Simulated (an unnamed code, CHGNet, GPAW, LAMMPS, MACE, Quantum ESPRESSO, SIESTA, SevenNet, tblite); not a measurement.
# Glassy 43SiO2-29B2O3-14K2O-14Al2O3 (mol %) (81 atoms) in GPAW

Wanted: GPAW inputs and outputs for glassy 43SiO2-29B2O3-14K2O-14Al2O3 (mol %) (81 atoms), checked against a plane-wave reference.

Method: the method is named at each step, in GPAW 26.7.0.

**1. Set-up**

The cell holds 81 atoms: 9 Si, 12 B, 6 K, 6 Al and 48 O. Its edges and angles: a = 10.280 Å, b = 10.280 Å, c = 10.280 Å, α = 90.0°, β = 90.0°, γ = 90.0°. 81 atoms (9 Si, 12 B, 6 K, 6 Al, 48 O) placed at random at 2.31 g/cm³, melted at 3000 K for 20 ps at fixed volume with the Buckingham and Coulomb pair potential of Guillot and Sator (Geochim. Cosmochim. Acta 71, 1249 (2007)) with the boron terms of Wang et al. (J. Non-Cryst. Solids 498, 294 (2018)). Quenched from 3000 K to 300 K at 10 K/ps and fixed volume, held 10 ps at zero pressure.

The yardstick, on the same geometry:

```
method                                           : Kohn-Sham DFT, PBE, PAW, plane waves (unnamed code); cutoff 420 eV, Γ point, fermi-dirac smearing of 0.05 eV; PAW set soft_2
r.m.s. force component                           : 1.079 eV/Å
longest force                                    : 4.284 eV/Å
pressure                                         : 0.6562 GPa
gap (highest filled to lowest empty level) : 2.842 eV
SCF cycles                                       : 9
time                                             : 13 s on 4 threads of Arm Neoverse V1, shared host
CPU time                                         : 49 s
```

**2. PBE, LCAO dzp, h 0.18 Å**

Method: Kohn-Sham DFT, PBE, PAW, atomic orbitals (dzp).

The input, run.py:

```python
import numpy as np
from ase.io import read
from gpaw import GPAW, FermiDirac

atoms = read("structure.xyz")
atoms.calc = GPAW(
    mode="lcao",
    basis="dzp",
    h=0.18,
    xc="PBE",
    kpts={"size": (1, 1, 1), "gamma": True},
    occupations=FermiDirac(0.05),
    maxiter=200,
    symmetry={"point_group": False},
    txt="gpaw.txt",
)
energy = atoms.get_potential_energy(force_consistent=True)
forces = atoms.get_forces()
print(f"energy {energy:.6f} eV")
print("forces (eV/A)")
for i, (a, f) in enumerate(zip(atoms, forces)):
    print(f"{i:4d} {a.symbol:2s} {f[0]:10.5f} {f[1]:10.5f} {f[2]:10.5f}")
print(f"Fermi level {atoms.calc.get_fermi_level():.4f} eV")
for k in range(len(atoms.calc.get_ibz_k_points())):
    for s in range(atoms.calc.get_number_of_spins()):
        e = atoms.calc.get_eigenvalues(kpt=k, spin=s)
        n = np.searchsorted(e, atoms.calc.get_fermi_level())
        print(f"k {k} spin {s} levels about the Fermi level:", np.round(e[max(n - 6, 0):n], 4).tolist(), "|", np.round(e[n:n + 6], 4).tolist())
```

The input, structure.xyz:

```xyz
81
Lattice="10.27958 0.00000 0.00000 0.00000 10.27958 0.00000 0.00000 0.00000 10.27958" Properties=species:S:1:pos:R:3 pbc="T T T"
Si 8.88197 0.45066 7.38207
Si 8.62375 4.56557 3.87664
Si 5.33582 1.21176 5.56763
Si 4.89195 1.65974 8.51930
Si 10.19477 0.15861 10.18377
Si 7.24803 7.08685 0.04389
Si 2.84971 3.86122 9.22603
Si 5.69221 1.98427 1.18380
Si 6.40613 8.60236 2.58367
B 2.92547 6.71133 5.90952
B 3.81876 9.15880 5.96329
B 10.02259 7.56505 9.75419
B 3.96113 10.23322 1.94356
B 2.69058 2.48786 5.16199
B 7.31927 7.01386 4.55704
B 1.61698 2.04512 0.73016
B 8.01232 2.06044 5.02507
B 0.25668 9.11316 5.55128
B 9.99597 6.78535 6.64863
B 3.47768 9.57420 9.48816
B 6.78432 4.56393 1.49445
K 0.56383 7.07893 2.54378
K 3.51706 6.73271 1.91673
K 7.51006 4.13537 8.02774
K 3.69530 4.34970 2.88137
K 5.21072 4.99392 5.85247
K 9.37210 3.95805 9.90715
Al 7.46616 7.94838 7.49978
Al 1.82791 0.18863 4.13373
Al 2.38599 6.75985 8.74093
Al 1.37633 4.69314 6.71133
Al 8.31032 0.58594 2.60289
Al 0.26223 2.43194 3.44448
O 5.02281 9.41599 2.54605
O 8.89728 7.09260 0.07751
O 3.99732 3.02014 8.44868
O 7.77928 4.38517 2.47594
O 5.79614 1.73889 9.86079
O 0.83542 6.72377 9.53195
O 7.12354 7.34630 5.89853
O 5.79676 3.59765 1.35999
O 3.96052 1.90707 4.99022
O 4.39627 1.35505 1.80427
O 3.23149 5.35607 9.55723
O 1.62993 1.93780 4.46031
O 9.32471 0.33563 1.21566
O 7.72778 9.62343 7.59990
O 9.35987 0.95857 8.90890
O 2.54502 3.66549 5.85535
O 10.14728 4.12663 3.61389
O 6.37365 7.20691 3.53381
O 7.92545 3.53988 4.88845
O 3.85988 7.77167 6.08695
O 0.88178 2.29882 1.85865
O 8.49453 1.73776 6.34713
O 2.60947 9.70135 5.53802
[... 21 atom lines left out ...]
O 3.90655 0.36842 8.67597
O 5.61923 1.77796 7.09055
O 6.73292 8.20074 1.08234
O 0.31342 7.74751 5.80837
```

On the command line:

```console
OMP_NUM_THREADS=1 python run.py > output.txt
```

Log:

```text
energy -560.132585 eV
forces (eV/A)
   0 Si    0.11777   -0.44955   -0.85693
   1 Si   -0.64078    0.14755    0.08419
   2 Si   -0.51084   -1.41311    0.85468
   3 Si   -2.16197   -1.55817    1.43424
   4 Si   -1.84539    0.50425   -1.51682
   5 Si    0.43967    1.78787   -1.10511
   6 Si   -1.23424   -1.41714   -1.44694
   7 Si    2.60844   -2.37428    0.34160
   8 Si   -0.97871    1.35948    2.00686
   9 B     0.74657    2.38313   -3.43670
  10 B    -2.22955    0.19860   -2.47860
  11 B     2.24237    1.06588   -1.84374
  12 B    -1.11580   -0.35411   -0.67166
  13 B     1.48857    1.28425    1.46843
  14 B    -0.00653   -0.40777    1.93612
  15 B     0.26182    0.44878   -0.25198
  16 B    -0.49691    0.39900    0.04825
  17 B    -1.36348    0.47251    1.58894
  18 B    -1.28053    2.24181    0.02475
  19 B     0.86881   -0.80919    1.41648
  20 B     1.73525   -0.76995    1.26086
  21 K    -0.86379    0.56006    0.79116
  22 K     0.57378    2.87457   -1.04594
  23 K    -0.84526   -0.10671   -1.50036
[...]
73 O     0.07801   -0.32840   -0.69153
  74 O     0.00159   -1.09186    0.33127
  75 O     1.73154   -0.42618   -0.45752
  76 O    -0.25249    0.23804    0.05277
  77 O    -0.43987   -0.62162   -0.99608
  78 O     1.52925    0.88384    0.02294
  79 O    -0.11236   -0.90067   -2.53619
  80 O     0.67433   -1.01894   -0.87704
Fermi level 4.0972 eV
k 0 spin 0 levels about the Fermi level: [2.2102, 2.3339, 2.4554, 2.4943, 2.7166, 2.8232] | [5.5293, 6.5743, 6.852, 7.4082, 7.4644, 7.6941]
```

gpaw.txt:

```text
Input parameters:
  mode=LCAO(),
  basis={'default': 'dzp'},
  h=0.18,
  kpts=MonkhorstPack(size=(1, 1, 1), gamma=True),
  maxiter=200,
  occupations=Occupations(name='fermi-dirac', width=0.05, fixmagmom=False),
  symmetry=Symmetry(point_group=False),
  xc=XC(name='PBE')
Unit cell  # Å
| periodic |         x |         y |         z |   lengths |    angles |
|----------|-----------|-----------|-----------|-----------|-----------|
|      yes | 10.279580 |  0.000000 |  0.000000 | 10.279580 | 90.000000 |
|      yes |  0.000000 | 10.279580 |  0.000000 | 10.279580 | 90.000000 |
|      yes |  0.000000 |  0.000000 | 10.279580 | 10.279580 | 90.000000 |
Number of symmetries: 1
Symmetry operations  # r_c * U_cc + t_c -> r_c
|   | kind |            matrix            |
|---|------|------------------------------|
| 0 |  E   |  1, 0, 0,  0, 1, 0,  0, 0, 1 |
BZ-sampling:
  Number of BZ points: 1
  Number of IBZ points: 1
  Monkhorst-Pack size: [1, 1, 1]
  Monkhorst-Pack shift: [0, 0, 0]
[... lines left out ...]
eigensolver:
density mixing:
  MSR1-Mixer
occupation numbers:
  Fermi-Dirac:
    width: 0.0500  # eV
FastPoissonSolver using
    Stencil: 6*3+1=19 point O(h^6) finite-difference Laplacian
xc functional:
  name: PBE with 2 nearest neighbor stencil
interpolation: tri-quintic # 5. degree polynomial
convergence criteria:
- Maximum [total energy] change in last 3 cyles: 0.0005 eV / valence electron
- Maximum integral of absolute [dens]ity change: 0.0001 electrons / valence electron
- Maximum integral of absolute [eigenst]ate change: 4e-08 eV^2 / valence electron
maximum number of iterations: 200
SCF iterations
|iter     |      energy | eigst |  dens |
|---------|-------------|-------|-------|
|iter:   1| -602.488639 |      c|       |
|iter:   2| -591.753999 |      c| -0.84 |
|iter:   3| -559.766361 |      c| -0.89 |
|iter:   4| -560.015260 |      c| -1.48 |
|iter:   5| -560.159602 |      c| -1.79 |
|iter:   6| -560.133439c|      c| -2.49 |
|iter:   7| -560.132740c|      c| -3.12 |
|iter:   8| -560.132597c|      c| -3.52 |
|iter:   9| -560.132586c|      c| -3.95 |
|iter:  10| -560.132585c|      c| -4.42c|
Converged in 10 steps
Energy contributions relative to reference atoms: (reference = -314885.942413)
Energy contributions:
  Kinetic:         591.957005
  Coulomb:        -537.045633
  Zero:             10.318491
  External:          0.000000
  Xc:             -625.362448
  Entropy:          -0.000000
  Spinorbit:         0.000000
  ----------------------------
  Free energy:    -560.132585
  Extrapolated:   -560.132585
dipole moment: (22.515617, 1.686770, 16.229735)  # |e|*Ang
Fermi level: 4.097
Eigenvalues  # (at kpt = [0.000, 0.000, 0.000])
| band index |      eig [eV] | occ [0-2] |
|------------|---------------|-----------|
|          0 |       -29.047 |     2.000 |
|        ... |               |           |
|        208 |         1.999 |     2.000 |
|        209 |         2.122 |     2.000 |
[...]
|        223 |         7.870 |     0.000 |
|        ... |               |           |
|        263 |        11.307 |     0.000 |
Gap: 2.706 eV
Transition (v -> c):
  (s=0, k=0, n=215, [0.00, 0.00, 0.00]) -> (s=0, k=0, n=216, [0.00, 0.00, 0.00])
No difference between direct/indirect transitions
```

Banners, paths, timers and routine set-up lines are dropped from the logs unmarked, and long logs keep their key lines alone; longer cuts are marked.

Numbers from this run, and their distance from the reference:

- r.m.s. force component: 1.217 eV/Å
- r.m.s. difference of force components: 283.7 meV/Å
- longest difference of force vectors: 962.5 meV/Å
- force difference over r.m.s. force: 26.29 %
- slope of forces against the reference's: 1.101
- correlation of force components: 0.9766
- gap (highest filled to lowest empty level): 2.706 eV
- gap difference: -0.1359 eV

This run lies far from the reference in forces at the same functional.

Length of the force difference by element (eV/Å):

| element | atoms | mean | most |
| --- | --- | --- | --- |
| Al | 6 | 0.25 | 0.32 |
| B | 12 | 0.20 | 0.29 |
| K | 6 | 0.30 | 0.52 |
| O | 48 | 0.56 | 0.96 |
| Si | 9 | 0.26 | 0.39 |

Levels nearest the highest filled one (eV from it): -0.61, -0.49, -0.37, -0.33, -0.11, 0.00, 2.71, 3.75, 4.03, 4.58, 4.64, 4.87.

Local excerpt of 9 atoms (numbers count through the whole input) about Al29, which bears the longest force; x, y, z are measured from there.

| atom | x | y | z | distance (Å) | bonds | Fx | Fy | Fz (eV/Å) |
| --- | --- | --- | --- | --- | --- | --- | --- | --- |
| Al29 | 0.00 | 0.00 | 0.00 | 0.00 | 4 | 3.94 | -1.92 | 0.10 |
| O73 | -1.43 | -0.85 | 0.14 | 1.67 | 3 | -2.18 | -1.23 | -0.80 |
| O74 | 0.90 | -0.27 | -1.42 | 1.71 | 2 | 0.08 | -0.33 | -0.69 |
| O56 | 0.78 | -0.77 | 1.40 | 1.78 | 2 | 0.05 | 0.06 | 1.16 |
| O45 | -0.20 | 1.75 | 0.33 | 1.79 | 3 | -0.51 | 0.22 | 0.23 |
| B18 | -1.57 | -1.36 | 1.42 | 2.51 | 3 | -1.36 | 0.47 | 1.59 |
| B14 | 0.86 | 2.30 | 1.03 | 2.66 | 3 | 1.49 | 1.28 | 1.47 |
| Al33 | -1.57 | 2.24 | -0.69 | 2.82 | 4 | -1.21 | 0.81 | -0.01 |
| O42 | 2.13 | 1.72 | 0.86 | 2.87 | 4 | -1.20 | 1.51 | -0.88 |

Atoms are counted from 1 here, from 0 in the log.

Forces lie 26 % from the reference's.

**3. PBE, grid h 0.2 Å**

Method: Kohn-Sham DFT, PBE, PAW, finite differences on a real-space grid.

run.py, as its differences from that of step 2:

```diff
@@ -3,2 +3,3 @@
 from gpaw import GPAW, FermiDirac
+from ase.parallel import parprint as print
 
@@ -6,5 +7,4 @@
 atoms.calc = GPAW(
-    mode="lcao",
-    basis="dzp",
-    h=0.18,
+    mode="fd",
+    h=0.2,
     xc="PBE",
@@ -14,2 +14,3 @@
     symmetry={"point_group": False},
+    nbands=258,
     txt="gpaw.txt",
```

structure.xyz is that of step 2.

On the command line:

```console
OMP_NUM_THREADS=1 mpirun -np 2 gpaw python run.py > output.txt
```

Log:

```text
energy -610.852471 eV
forces (eV/A)
   0 Si    0.04432   -0.39714   -0.70559
   1 Si   -0.59025    0.09197   -0.01356
   2 Si   -0.37139   -1.27243    0.85355
   3 Si   -2.02608   -1.28055    1.33811
   4 Si   -1.98143    0.65051   -1.57463
   5 Si    0.37718    1.54992   -1.18380
   6 Si   -1.17615   -1.21839   -1.32512
   7 Si    2.76821   -2.14310    0.22613
   8 Si   -0.81883    1.26708    1.94504
   9 B     0.76606    2.16094   -3.30922
  10 B    -2.14043    0.18794   -2.62324
  11 B     2.32729    0.85861   -1.67561
[...]
76 O    -0.57961    0.18625    0.11855
  77 O    -0.24990   -0.56917   -0.66867
  78 O     1.09231    0.55430   -0.03820
  79 O     0.00410   -1.18808   -2.32542
  80 O     0.41810   -0.81679   -0.71958
Fermi level 3.8185 eV
k 0 spin 0 levels about the Fermi level: [1.9972, 2.1461, 2.248, 2.299, 2.5298, 2.6326] | [5.4934, 6.3692, 6.6942, 7.0846, 7.1988, 7.3506]
```

gpaw.txt:

```text
Input parameters:
  mode=FD(),
  h=0.2,
  kpts=MonkhorstPack(size=(1, 1, 1), gamma=True),
  maxiter=200,
  nbands=258,
  occupations=Occupations(name='fermi-dirac', width=0.05, fixmagmom=False),
  symmetry=Symmetry(point_group=False),
  xc=XC(name='PBE')
Diagonalizing LCAO Hamiltonian
[... lines left out ...]
  Converge bands: occupied
[... lines left out ...]
  Fermi-Dirac:
[... lines left out ...]
convergence criteria:
- Maximum [total energy] change in last 3 cyles: 0.0005 eV / valence electron
[... lines left out ...]
Converged in 18 steps
[... lines left out ...]
  Free energy:    -610.852471
[... lines left out ...]
Fermi level: 3.818
[... lines left out ...]
|          0 |       -28.698 |     2.000 |
|        ... |               |           |
|        208 |         1.846 |     2.000 |
|        209 |         1.943 |     2.000 |
[...]
|        223 |         7.544 |     0.000 |
|        ... |               |           |
|        257 |        10.413 |     0.000 |
Gap: 2.861 eV
Transition (v -> c):
  (s=0, k=0, n=215, [0.00, 0.00, 0.00]) -> (s=0, k=0, n=216, [0.00, 0.00, 0.00])
No difference between direct/indirect transitions
```

Numbers from this run, and their distance from the reference:

```
r.m.s. force component                           : 1.132 eV/Å
r.m.s. difference of force components            : 128.7 meV/Å
longest difference of force vectors              : 439.8 meV/Å
force difference over r.m.s. force               : 11.93 %
slope of forces against the reference's          : 1.043
correlation of force components                  : 0.9944
gap (highest filled to lowest empty level) : 2.861 eV
gap difference                                   : 0.0188 eV
```

Against the first run (26 %), the force difference from the reference is 12 % (18 SCF steps against 10).

The difference per atom is largest on O (0.26 eV/Å on average, against 0.10 on Si).

**4. PBE, LCAO dzp, h 0.18 Å, other mixer settings**

Method: Kohn-Sham DFT, PBE, PAW, atomic orbitals (dzp).

run.py, as its differences from that of step 3:

```diff
@@ -2,3 +2,3 @@
 from ase.io import read
-from gpaw import GPAW, FermiDirac
+from gpaw import GPAW, FermiDirac, Mixer
 from ase.parallel import parprint as print
@@ -7,4 +7,5 @@
 atoms.calc = GPAW(
-    mode="fd",
-    h=0.2,
+    mode="lcao",
+    basis="dzp",
+    h=0.18,
     xc="PBE",
@@ -12,5 +13,5 @@
     occupations=FermiDirac(0.05),
+    mixer=Mixer(0.1, 5, 50),
     maxiter=200,
     symmetry={"point_group": False},
-    nbands=258,
     txt="gpaw.txt",
```

structure.xyz is that of step 3.

Log:

```text
energy -560.132588 eV
forces (eV/A)
   0 Si    0.11828   -0.44941   -0.85695
   1 Si   -0.64073    0.14811    0.08302
   2 Si   -0.51131   -1.41199    0.85556
   3 Si   -2.16101   -1.55549    1.43401
   4 Si   -1.84495    0.50408   -1.51623
   5 Si    0.43921    1.78617   -1.10428
[...]
78 O     1.52852    0.88535    0.02518
  79 O    -0.11375   -0.89902   -2.53677
  80 O     0.67724   -1.01881   -0.87220
Fermi level 4.1045 eV
k 0 spin 0 levels about the Fermi level: [2.2105, 2.3342, 2.4557, 2.4946, 2.7169, 2.8236] | [5.5293, 6.5742, 6.852, 7.4081, 7.4642, 7.694]
```

gpaw.txt:

```text
Input parameters:
  mode=LCAO(),
  basis={'default': 'dzp'},
  h=0.18,
  kpts=MonkhorstPack(size=(1, 1, 1), gamma=True),
  maxiter=200,
[... lines left out ...]
  occupations=Occupations(name='fermi-dirac', width=0.05, fixmagmom=False),
[... lines left out ...]
  Fermi-Dirac:
[... lines left out ...]
convergence criteria:
- Maximum [total energy] change in last 3 cyles: 0.0005 eV / valence electron
[... lines left out ...]
Converged in 13 steps
[... lines left out ...]
  Free energy:    -560.132588
[... lines left out ...]
Fermi level: 4.104
[... lines left out ...]
|        ... |               |           |
|        208 |         2.000 |     2.000 |
|        209 |         2.122 |     2.000 |
[...]
|        223 |         7.870 |     0.000 |
|        ... |               |           |
|        263 |        11.307 |     0.000 |
Gap: 2.706 eV
Transition (v -> c):
  (s=0, k=0, n=215, [0.00, 0.00, 0.00]) -> (s=0, k=0, n=216, [0.00, 0.00, 0.00])
No difference between direct/indirect transitions
```

Numbers from this run, and their distance from the reference:

```
r.m.s. force component                           : 1.217 eV/Å
r.m.s. difference of force components            : 284.3 meV/Å
longest difference of force vectors              : 967 meV/Å
force difference over r.m.s. force               : 26.35 %
slope of forces against the reference's          : 1.101
correlation of force components                  : 0.9765
gap (highest filled to lowest empty level) : 2.706 eV
gap difference                                   : -0.1363 eV
energy less the same-level run's                 : 0 meV/atom
r.m.s. force difference from the same-level run  : 2.081 meV/Å
```

This run lies far from the reference in forces at the same functional.

Against the first run (26 %), the force difference from the reference is 26 %: another solver or mixer reaches the same state.

(Continued in part 2 of 2.)

[Also dropped from logs without a mark: logging warnings of Python, and SIESTA's first energy breakdown and zero terms.]

[Logs are printed without paths, hosts, clocks, repeated set-up lines and the standing remarks that a program may print on its own settings, such as how far it seeks lower states.]

[Hosts, paths, dates, database ids (printed as entryN), source tags and the programs' standing remarks are cut or masked in the printed files.]

[This study's Quantum ESPRESSO runs used version 7.5.]
